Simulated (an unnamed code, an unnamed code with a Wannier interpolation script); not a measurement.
# G0W0 band structure of Zr3N4 (I-43d), part 2 of 2

G0W0 gives levels on a mesh alone; what do the bands of Zr3N4 (I-43d) look like between the points?

unnamed code; LDA, Wannier functions and G0W0, plane waves, PAW. Known limits of the many-body steps: not at the basis limit; no spin-orbit coupling; coarse k mesh.

So far. Step 2 (LDA bands): The gap is direct, at Γ. Step 3 (Wannier functions (N:2p Zr:4d) on 8×8×8): Near the gap the model misses directly solved bands by 0.1 meV r.m.s. and by 0 meV at most in the window tested. This tests the starting bands, not the corrections carried with them.

## (4) G0W0 at every point of the mesh: 4×4×4 mesh, 638 empty bands, screening to 150 eV

Now the one-shot GW correction: screening in the RPA, then the self-energy of the levels asked for.

This step: G0W0 on LDA, plane waves, PAW.

input.yaml reads:

```yaml
crystal:
  lattice:
    - [-3.37, 3.37, 3.37]
    - [3.37, -3.37, 3.37]
    - [3.37, 3.37, -3.37]
  atoms:
    - { symbol: Zr, position: [0.25, 0.625, 0.375] }
    - { symbol: Zr, position: [0.375, 0.25, 0.625] }
    - { symbol: Zr, position: [0.75, 0.875, 0.125] }
    - { symbol: Zr, position: [0.125, 0.75, 0.875] }
    - { symbol: Zr, position: [0.625, 0.375, 0.25] }
    - { symbol: Zr, position: [0.875, 0.125, 0.75] }
    - { symbol: "N", position: [0.126, 0.126, 0.126] }
    - { symbol: "N", position: [0.874, 0.5, 0.0] }
    - { symbol: "N", position: [0.5, 0.0, 0.374] }
    - { symbol: "N", position: [0.0, 0.874, 0.5] }
    - { symbol: "N", position: [0.374, 0.5, 0.0] }
    - { symbol: "N", position: [0.626, 0.626, 0.626] }
    - { symbol: "N", position: [0.0, 0.374, 0.5] }
    - { symbol: "N", position: [0.5, 0.0, 0.874] }
kpoints:
  mp_grid: { grid: [4, 4, 4] }
hamiltonian:
  xc: lda
scf:
  occupations: { method: fixed }
gw:
  n_empty_bands: 638
  ecut_chi: 150.0
  qp_bands: [v24, c8]
  screening: { model: contour_deformation }
```

Started as:

```bash
> dft run input.yaml --threads 3 --pin off --max-ram 92160MiB --backend cuda --events-out ev --progress --plain --runs-dir out --devices 1 --max-vram 13GiB  # rebuilt from the run's record
```

Numbers of over 12 decimals in the logs are rounded to 6 here.

The program printed:

```text
GPUs: using 1 of 1 available (devices: 1).
[...]
GPU FFT provider: cuFFT
GPU libraries: cuBLAS 13.8.2, cuFFT 12.4.0, cuSOLVER 12.3.4
Crystal: 14 atoms, lattice volume = 153.091 Å³
Basis set: ecut = 420 eV, 3043 PW (Γ)
Bands: 70, of which v1, the nominal top of the filled ones, is band 56 counted from 1 (55 counted from 0)
Symmetry: 24 space group operations
[...]
k-points: 8 of 64 (time reversal used)
[...]
GPU buffer pool allocated for 64000 grid points (all kernels)
[...]
SCF iter   1: F=—  HF=-27479.996147 eV  |F-HF|=—  |Δ(HF+E_count)|=         —  Δρ=1.26e-2  dr2=2.38e-1  ethr=1.77e-3  ⟨swp⟩=3.8  Hψ=1828  notcnv=0  defer=87
[...]
SCF iter   6: F=-27479.944563 eV  HF=-27479.944563 eV  |F-HF|=5.42e-10  |Δ(HF+E_count)|=   4.57e-8  Δρ=2.90e-6  dr2=6.36e-9  ethr=8.93e-11  ⟨swp⟩=10.0  Hψ=1820  notcnv=0
SCF 1 converged in 6 iterations: F = -27479.944563 eV  dr2 = 6.36e-9
[...]
G₀W₀ screening: q 1/8
[... further progress lines ...]
SCF converged after 6 iterations
Free energy (F): -27479.944563 eV
[...]
Internal energy: -27479.944563 eV  (E = F + TS)
E sigma→0 (E₀):  -27479.944563 eV
Fermi energy:    15.917371 eV
[...]
--- Band table (eV; the first three rows and the last of 8) ---
  k-point 0: bands = [... 52 lower, 14.6679, 15.9174, 15.9174, 15.9174, 16.5384, 16.5384, 17.3585, 17.3585, ... 10 higher]
  k-point 1: bands = [... 52 lower, 14.6263, 15.0255, 15.3903, 15.6135, 17.2701, 17.3800, 17.8989, 17.9108, ... 10 higher]
  k-point 2: bands = [... 52 lower, 14.3778, 14.3778, 15.0031, 15.0031, 18.1387, 18.1387, 18.2114, 18.2114, ... 10 higher]
  k-point 7: bands = [... 52 lower, 15.3554, 15.3554, 15.3554, 15.3554, 19.2854, 19.2854, 19.2854, 19.2854, ... 10 higher]
--- G₀W₀: contour deformation, 8 samples at zero and on the imaginary axis and 3 off it, 64 q-points, 638 empty bands' worth ---
  eigenvalues of the whole cell's RPA ε∞ on this k-mesh (on a slab, of 1 + 4πα/V) = 12.1423, 12.1423, 12.1423; static W/v taken at q = 0 is 0.082357
  bands read: the sum over 694 bands ends inside a degenerate multiplet in 1 slot, whose members it reads at an even weight; the widest, k=0: bands 694 to 696 (counted from 1) at 1/3 each
    ik  band        ε_KS         Σx   Σc(E_QP)       V_xc       Z   E_QP_lin       E_QP  E_QP is
     0    33     10.1545   -20.5405     4.5260   -15.9282  0.6970    10.0681    10.0682  root
     0    34     10.1545   -20.5405     4.5260   -15.9282  0.6970    10.0681    10.0682  root
     0    35     10.1690   -20.3820     4.3467   -15.9579  0.7012    10.0914    10.0917  root
     0    36     10.1690   -20.3820     4.3467   -15.9579  0.7012    10.0914    10.0917  root
     0    37     10.1690   -20.3820     4.3467   -15.9579  0.7012    10.0914    10.0917  root
     0    38     11.1245   -20.6129     4.0653   -16.5277  0.6951    11.1047    11.1047  root
     0    39     11.1245   -20.6129     4.0653   -16.5277  0.6951    11.1047    11.1047  root
     0    40     11.5098   -21.3054     3.8334   -17.3249  0.7188    11.3623    11.3628  root
     0    41     12.4831   -20.6651     3.4122   -17.2116  0.7175    12.4418    12.4418  root
     0    42     12.4831   -20.6651     3.4122   -17.2116  0.7175    12.4418    12.4418  root
     0    43     12.4831   -20.6651     3.4122   -17.2116  0.7175    12.4418    12.4418  root
     0    44     13.3342   -20.1833     2.8014   -17.3381  0.7388    13.2905    13.2905  root
     0    45     13.3721   -20.6959     3.1766   -17.3860  0.7371    13.2384    13.2388  root
     0    46     13.3721   -20.6959     3.1766   -17.3860  0.7371    13.2384    13.2388  root
[...]
7    60     19.2854   -12.4364    -5.1195   -18.3039  0.7610    20.0437    20.0334  root
     7    61     19.2854   -12.4364    -5.1195   -18.3039  0.7610    20.0437    20.0334  root
     7    62     19.2854   -12.4364    -5.1195   -18.3039  0.7610    20.0437    20.0334  root
     7    63     19.6314   -12.3001    -5.6962   -18.8214  0.7594    20.4704    20.4565  root
     7    64     19.6314   -12.3001    -5.6962   -18.8214  0.7594    20.4704    20.4565  root
```

It took 81 s on 1 × NVIDIA H100 80GB HBM3 (shared by 6 runs) with 3 threads of AMD EPYC 7R13 (Zen 3), shared host; peak memory 2.1 GiB.

This step gave:

```
bands summed                                 : 694
RPA ε∞ on this mesh (eigenvalues)            : 12.14, 12.14, 12.14
plane waves in the screening matrix          : 627
q-points in the mesh                         : 64
G0W0 gap on the mesh                         : 1.283 eV
k of the valence top                         : 0, 0, 0
k of the conduction bottom                   : 0, 0, 0
starting gap on the mesh                     : 0.6210 eV
Z at the valence top                         : 0.7552
Z at the conduction bottom                   : 0.7964
least direct G0W0 gap on the computed points : 1.283 eV
```

The gap on the mesh goes from 0.62 eV to 1.28 eV, a correction of +0.66 eV. Between the two edge states, bare exchange in place of the xc potential would open the gap by 7.59 eV, and correlation takes back 6.93 eV.

## (5) Interpolating the corrections

A script adds the corrections, carried to the Wannier functions and back, to the LDA levels, along the path and on a 13×13×13 mesh.

```
G0W0 gap over the zone     : 1.283 eV
valence top at             : Γ
conduction bottom at       : Γ
starting gap over the zone : 0.6210 eV
least direct G0W0 gap      : 1.283 eV
G0W0 gap on the mesh       : 1.283 eV
valence width, start       : 6.181 eV
valence width, G0W0        : 6.271 eV
gap by a rigid shift       : 1.283 eV
```

Levels solved directly plus the interpolated quasiparticle correction. Limits: finite bands, cutoff and mesh; no spin-orbit coupling. The quasiparticle bands at the labelled points (eV, zero at the valence-band top of each set):

```csv
point,band 53,band 54,band 55,band 56,band 57,band 58,band 59,band 60
Γ,-1.33,0.00,0.00,0.00,1.28,1.28,2.15,2.15
halfway,-1.25,-1.25,-0.52,-0.52,2.42,2.97,2.97,2.99
H,-0.60,-0.60,-0.60,-0.60,4.09,4.09,4.09,4.09
halfway,-1.10,-1.10,-0.82,-0.82,3.17,3.17,3.50,3.50
N,-1.59,-1.59,-0.94,-0.94,2.94,2.94,2.97,2.97
halfway,-1.36,-0.96,-0.55,-0.31,2.02,2.15,2.68,2.72
Γ,-1.33,0.00,0.00,0.00,1.28,1.28,2.15,2.15
halfway,-1.59,-1.29,-0.55,-0.55,2.31,2.31,2.86,2.86
P,-1.79,-1.79,-1.42,-1.42,3.06,3.06,3.55,3.55
halfway,-1.42,-1.42,-0.92,-0.92,3.07,3.18,3.18,3.36
H,-0.60,-0.60,-0.60,-0.60,4.09,4.09,4.09,4.09
jump to P,-1.79,-1.79,-1.42,-1.42,3.06,3.06,3.55,3.55
halfway,-1.63,-1.63,-1.09,-1.09,2.88,2.88,3.15,3.15
N,-1.59,-1.59,-0.94,-0.94,2.94,2.94,2.97,2.97
```

The same for LDA:

```csv
point,band 53,band 54,band 55,band 56,band 57,band 58,band 59,band 60
Γ,-1.25,0.00,0.00,0.00,0.62,0.62,1.44,1.44
H,-0.56,-0.56,-0.56,-0.56,3.37,3.37,3.37,3.37
N,-1.54,-1.54,-0.91,-0.91,2.22,2.22,2.29,2.29
Γ,-1.25,0.00,0.00,0.00,0.62,0.62,1.44,1.44
P,-1.72,-1.72,-1.36,-1.36,2.29,2.29,2.83,2.83
H,-0.56,-0.56,-0.56,-0.56,3.37,3.37,3.37,3.37
P,-1.72,-1.72,-1.36,-1.36,2.29,2.29,2.83,2.83
N,-1.54,-1.54,-0.91,-0.91,2.22,2.22,2.29,2.29
```

Corrections by starting level (eV, on the run's own energy scale, so only their differences matter):

```csv
start,correction
-6.04,−0.07
-5.23,−0.07
-4.79,−0.02
-4.30,−0.09
-3.99,−0.10
-3.59,−0.08
-2.81,−0.06
-2.54,−0.13
-2.18,−0.06
-1.72,−0.04
-1.25,−0.06
-0.56,−0.02
-0.30,+0.02
0.62,+0.69
1.94,+0.73
2.83,+0.75
3.36,+0.77
3.71,+0.86
```

## (6) LDA+SOC bands, for comparison

Spin-orbit coupling can split or shift the edges; a non-collinear run measures by how much.

This step: DFT, LDA with spin-orbit coupling, plane waves, PAW.

Edit input.yaml of step 4 so:

```diff
@@ -22,2 +22,7 @@
   mp_grid: { grid: [4, 4, 4] }
+  band_path:
+    path:
+      - [[0.0, 0.0, 0.0], [0.5, -0.5, 0.5], [0.0, 0.0, 0.5], [0.0, 0.0, 0.0], [0.25, 0.25, 0.25], [0.5, -0.5, 0.5]]
+      - [[0.25, 0.25, 0.25], [0.0, 0.0, 0.5]]
+    npoints: 10
 hamiltonian:
@@ -25,7 +30,8 @@
 scf:
-  occupations: { method: fixed }
-gw:
-  n_empty_bands: 638
-  ecut_chi: 150.0
-  qp_bands: [v24, c8]
-  screening: { model: contour_deformation }
+  occupations: { method: fermi_dirac, width: 0.02 }
+  n_extra_bands: 16
+magnetization:
+  noncollinear: true
+  spin_orbit: true
+output:
+  eigenvalues: true
```

The program printed:

```text
[...]
GPUs: using 1 of 1 available (devices: 1).
[...]
non-collinear run that drives no moment, with spin-orbit: no starting moment large enough to seed its density (crystal.atoms[].spin), no starting occupations that ask for one, no magnetisation constraint and no magnetic field, so the semilocal B_xc is pinned to zero
[...]
GPU FFT provider: cuFFT
GPU libraries: cuBLAS 13.8.2, cuFFT 12.4.0, cuSOLVER 12.3.4
Crystal: 14 atoms, lattice volume = 153.091 Å³
Basis set: ecut = 420 eV, 3043 PW (Γ)
Bands: 128, of which v1, the nominal top of the filled ones, is band 112 counted from 1 (111 counted from 0)
Symmetry: 24 space group operations + 24 with time reversal
[...]
k-points: 8 of 64 (time reversal used)
Projection manifold: j_resolved (fully-relativistic pseudo-atomic orbitals)
[...]
GPU buffer pool allocated for 64000 grid points (all kernels)
[...]
SCF iter   1: F=—  HF=-27486.733588 eV  |F-HF|=—  |Δ(HF+E_count)|=         —  Δρ=6.70e-2  dr2=8.22e0  dr2_m=0.00e0 (ungated)  ethr=3.10e-3  |M|=0.00e0 ∫|m|=0.00e0 μB  |m|>n=0.0e0 m-floor=0.0e0 τ_xc=0.0e0  β_m=0.30  ⟨swp⟩=4.4  Hψ=4586  notcnv=0
[...]
spin=Noncollinear: Resta preconditioning applied to the charge; magnetization (m_x, m_y, m_z) channels mix plain (no charge-response kernel on spin).
[...]
Magnetization: |M| = 0.0000 μB,  M = (+0.0000, +0.0000, +0.0000) μB
Absolute magnetization: 0.0000 μB (∫|m|)
  site 0: m = (+0.0000, +0.0000, +0.0000) μB, |m| = 0.0000 μB  (R = 0.90 Å)
  site 1: m = (+0.0000, +0.0000, +0.0000) μB, |m| = 0.0000 μB  (R = 0.90 Å)
  site 2: m = (+0.0000, +0.0000, +0.0000) μB, |m| = 0.0000 μB  (R = 0.90 Å)
  site 3: m = (+0.0000, +0.0000, +0.0000) μB, |m| = 0.0000 μB  (R = 0.90 Å)
  site 4: m = (+0.0000, +0.0000, +0.0000) μB, |m| = 0.0000 μB  (R = 0.90 Å)
  site 5: m = (+0.0000, +0.0000, +0.0000) μB, |m| = 0.0000 μB  (R = 0.90 Å)
  site 6: m = (+0.0000, +0.0000, +0.0000) μB, |m| = 0.0000 μB  (R = 0.90 Å)
  site 7: m = (+0.0000, +0.0000, +0.0000) μB, |m| = 0.0000 μB  (R = 0.90 Å)
  site 8: m = (+0.0000, +0.0000, +0.0000) μB, |m| = 0.0000 μB  (R = 0.90 Å)
  site 9: m = (+0.0000, +0.0000, +0.0000) μB, |m| = 0.0000 μB  (R = 0.90 Å)
  site 10: m = (+0.0000, +0.0000, +0.0000) μB, |m| = 0.0000 μB  (R = 0.90 Å)
  site 11: m = (+0.0000, +0.0000, +0.0000) μB, |m| = 0.0000 μB  (R = 0.90 Å)
  site 12: m = (+0.0000, +0.0000, +0.0000) μB, |m| = 0.0000 μB  (R = 0.90 Å)
  site 13: m = (+0.0000, +0.0000, +0.0000) μB, |m| = 0.0000 μB  (R = 0.90 Å)
Free energy (F): -27484.895965 eV
[...]
Internal energy: -27484.895965 eV  (E = F + TS)
E sigma→0 (E₀):  -27484.895965 eV
Entropy (-TS):   -0.000000 eV (-0.000 meV/atom)
Fermi energy:    16.240772 eV
[...]
--- Band table (eV; the first three rows and the last of 8) ---
  k-point 0: bands = [... 108 lower, 15.9434, 15.9434, 15.9434, 15.9434, 16.5380, 16.5380, 16.5380, 16.5380, ... 12 higher]
  k-point 1: bands = [... 108 lower, 15.3887, 15.3896, 15.6149, 15.6176, 17.2607, 17.2771, 17.3691, 17.3944, ... 12 higher]
  k-point 2: bands = [... 108 lower, 14.9983, 14.9983, 15.0095, 15.0095, 18.1158, 18.1158, 18.1573, 18.1573, ... 12 higher]
  k-point 7: bands = [... 108 lower, 15.3565, 15.3565, 15.3565, 15.3565, 19.2750, 19.2750, 19.2750, 19.2750, ... 12 higher]
[key lines of the parts left out:]
SCF converged after 8 iterations
```

Elapsed: 9.8 s, on 1 × NVIDIA H100 80GB HBM3 (shared by 6 runs) with 3 threads; peak memory 1.8 GiB; 17 s of CPU time.

Numbers from this step:

* filled bands: 112
* gap: 0.5946 eV
* valence top at: Γ
* conduction bottom at: Γ
* least direct gap: 0.5946 eV

The gap stands −0.03 eV against LDA.

Electronic bands along the path, in eV, zero at the top of the highest nominally filled band:

```csv
point,band 109,band 110,band 111,band 112,band 113,band 114,band 115,band 116
Γ,0.00,0.00,0.00,0.00,0.59,0.59,0.59,0.59
halfway,-0.54,-0.54,-0.51,-0.51,1.74,1.74,2.20,2.20
H,-0.59,-0.59,-0.59,-0.59,3.33,3.33,3.33,3.33
halfway,-0.80,-0.80,-0.80,-0.80,2.44,2.44,2.45,2.45
N,-0.95,-0.95,-0.93,-0.93,2.17,2.17,2.21,2.21
halfway,-0.55,-0.55,-0.33,-0.33,1.32,1.33,1.43,1.45
Γ,0.00,0.00,0.00,0.00,0.59,0.59,0.59,0.59
halfway,-0.57,-0.57,-0.53,-0.53,1.57,1.59,1.62,1.62
P,-1.40,-1.40,-1.40,-1.36,2.25,2.27,2.27,2.27
halfway,-0.92,-0.91,-0.91,-0.88,2.33,2.33,2.43,2.44
H,-0.59,-0.59,-0.59,-0.59,3.33,3.33,3.33,3.33
jump to P,-1.40,-1.40,-1.40,-1.36,2.25,2.27,2.27,2.27
halfway,-1.09,-1.09,-1.07,-1.05,2.13,2.14,2.15,2.15
N,-0.95,-0.95,-0.93,-0.93,2.17,2.17,2.21,2.21
```

## (7) Outcome

| Quantity | Value |
| --- | --- |
| LDA gap | 0.62 eV |
| G0W0 gap over the zone | 1.28 eV, direct |
| least direct G0W0 gap, in the model | 1.28 eV |
| with the spin-orbit change | 1.26 eV |
| GW settings | 4×4×4 mesh, 638 empty bands, screening to 150 eV |
| known limits | not at the basis limit; no spin-orbit coupling; coarse k mesh |

The Wannier model follows the LDA bands to under 1 meV r.m.s. near the gap. The G0W0 gap over the zone is 1.28 eV, direct, from Γ to Γ; on the mesh alone it is 1.28 eV, nearly the same. The valence width in the model goes from 6.18 eV to 6.27 eV. LDA+SOC gives a gap of 0.59 eV on the same path, a spin-orbit change of −0.03 eV that would bring the G0W0 gap to 1.26 eV. Bands and cutoff are finite, so the gap is not at the basis limit. The miss can reach some tenths of an eV and take either sign; the mesh is an error of its own. Above the frozen window of the model the interpolated levels need not meet the computed ones, even at points of the mesh. The 4×4×4 mesh is coarse for this cell (its supercell is 23 Å along the shortest edge). The RPA ε∞ on it, from the LDA start, is 12.14; such meshes misread the long-range screening, most where the gap is narrow.

[Paths, hosts, dates, memory and timing lines, banners, echoed tables and standing remarks are left out of the program output.]

[Logs are printed without paths, hosts, clocks, repeated set-up lines and the standing remarks that a program may print on its own settings, such as how far it seeks lower states.]

[Runs of the session that timed out or met a known fault of the program may be left out.]

[Hosts, paths, dates, database ids (printed as entryN), source tags and the programs' standing remarks are cut or masked in the printed files.]
